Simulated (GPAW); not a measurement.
# Calculated records

```json
{"subject": "NaCl: optical spectrum from first principles", "lattice_ang": [[0.0, 2.81, 2.81], [2.81, 0.0, 2.81], [2.81, 2.81, 0.0]], "atoms": [["Cl", 0.5, 0.5, 0.5], ["Na", 0.0, 0.0, 0.0]], "method": "DFT, LDA, plane-wave PAW (GPAW data sets), scalar-relativistic, RPA, optical limit (and 2 further levels or steps)", "program": "GPAW 26.7.0", "settings_of_one_run": "response mesh 16×16×16, line width 0.15 eV, local field cutoff 50 eV, cutoff 500 eV, RPA kernel", "cost": "3 runs, 2.6 min in all on 1 thread of Arm Neoverse V1, shared host (the runs of this entry)", "notes": "The database entry behind the starting cell differs from later determinations by our own check (an axis about 0.4 % short against later determinations). Excitons and phonon-assisted transitions are missing; LDA gaps are as a rule too small, which pulls the onset down and ε∞ up. Distinct maxima of Im ε, read by a parabola through the highest points, lie at 8.38 eV (3.0), 11.26 eV (2.4), 13.43 eV (1.5) and 18.77 eV (0.67).", "results": {"electronic_dielectric_constant_eps_infinity_mean_over_x_y_and_z_by_symmetry_where_fewer_were_run_rpa": "2.44", "main_peak_of_im_epsilon_first_axis": "8.38 eV", "centre_of_weight_of_the_strongest_loss_peak_in_the_window_first_axis": "17.2 eV"}}
```

[Machine, clock and banner lines and Python warnings are left out of the logs.]

[Logs are printed without paths, hosts, clocks, repeated set-up lines and the standing remarks that a program may print on its own settings, such as how far it seeks lower states.]

[Hosts, paths, dates, database ids (printed as entryN), source tags and the programs' standing remarks are cut or masked in the printed files.]
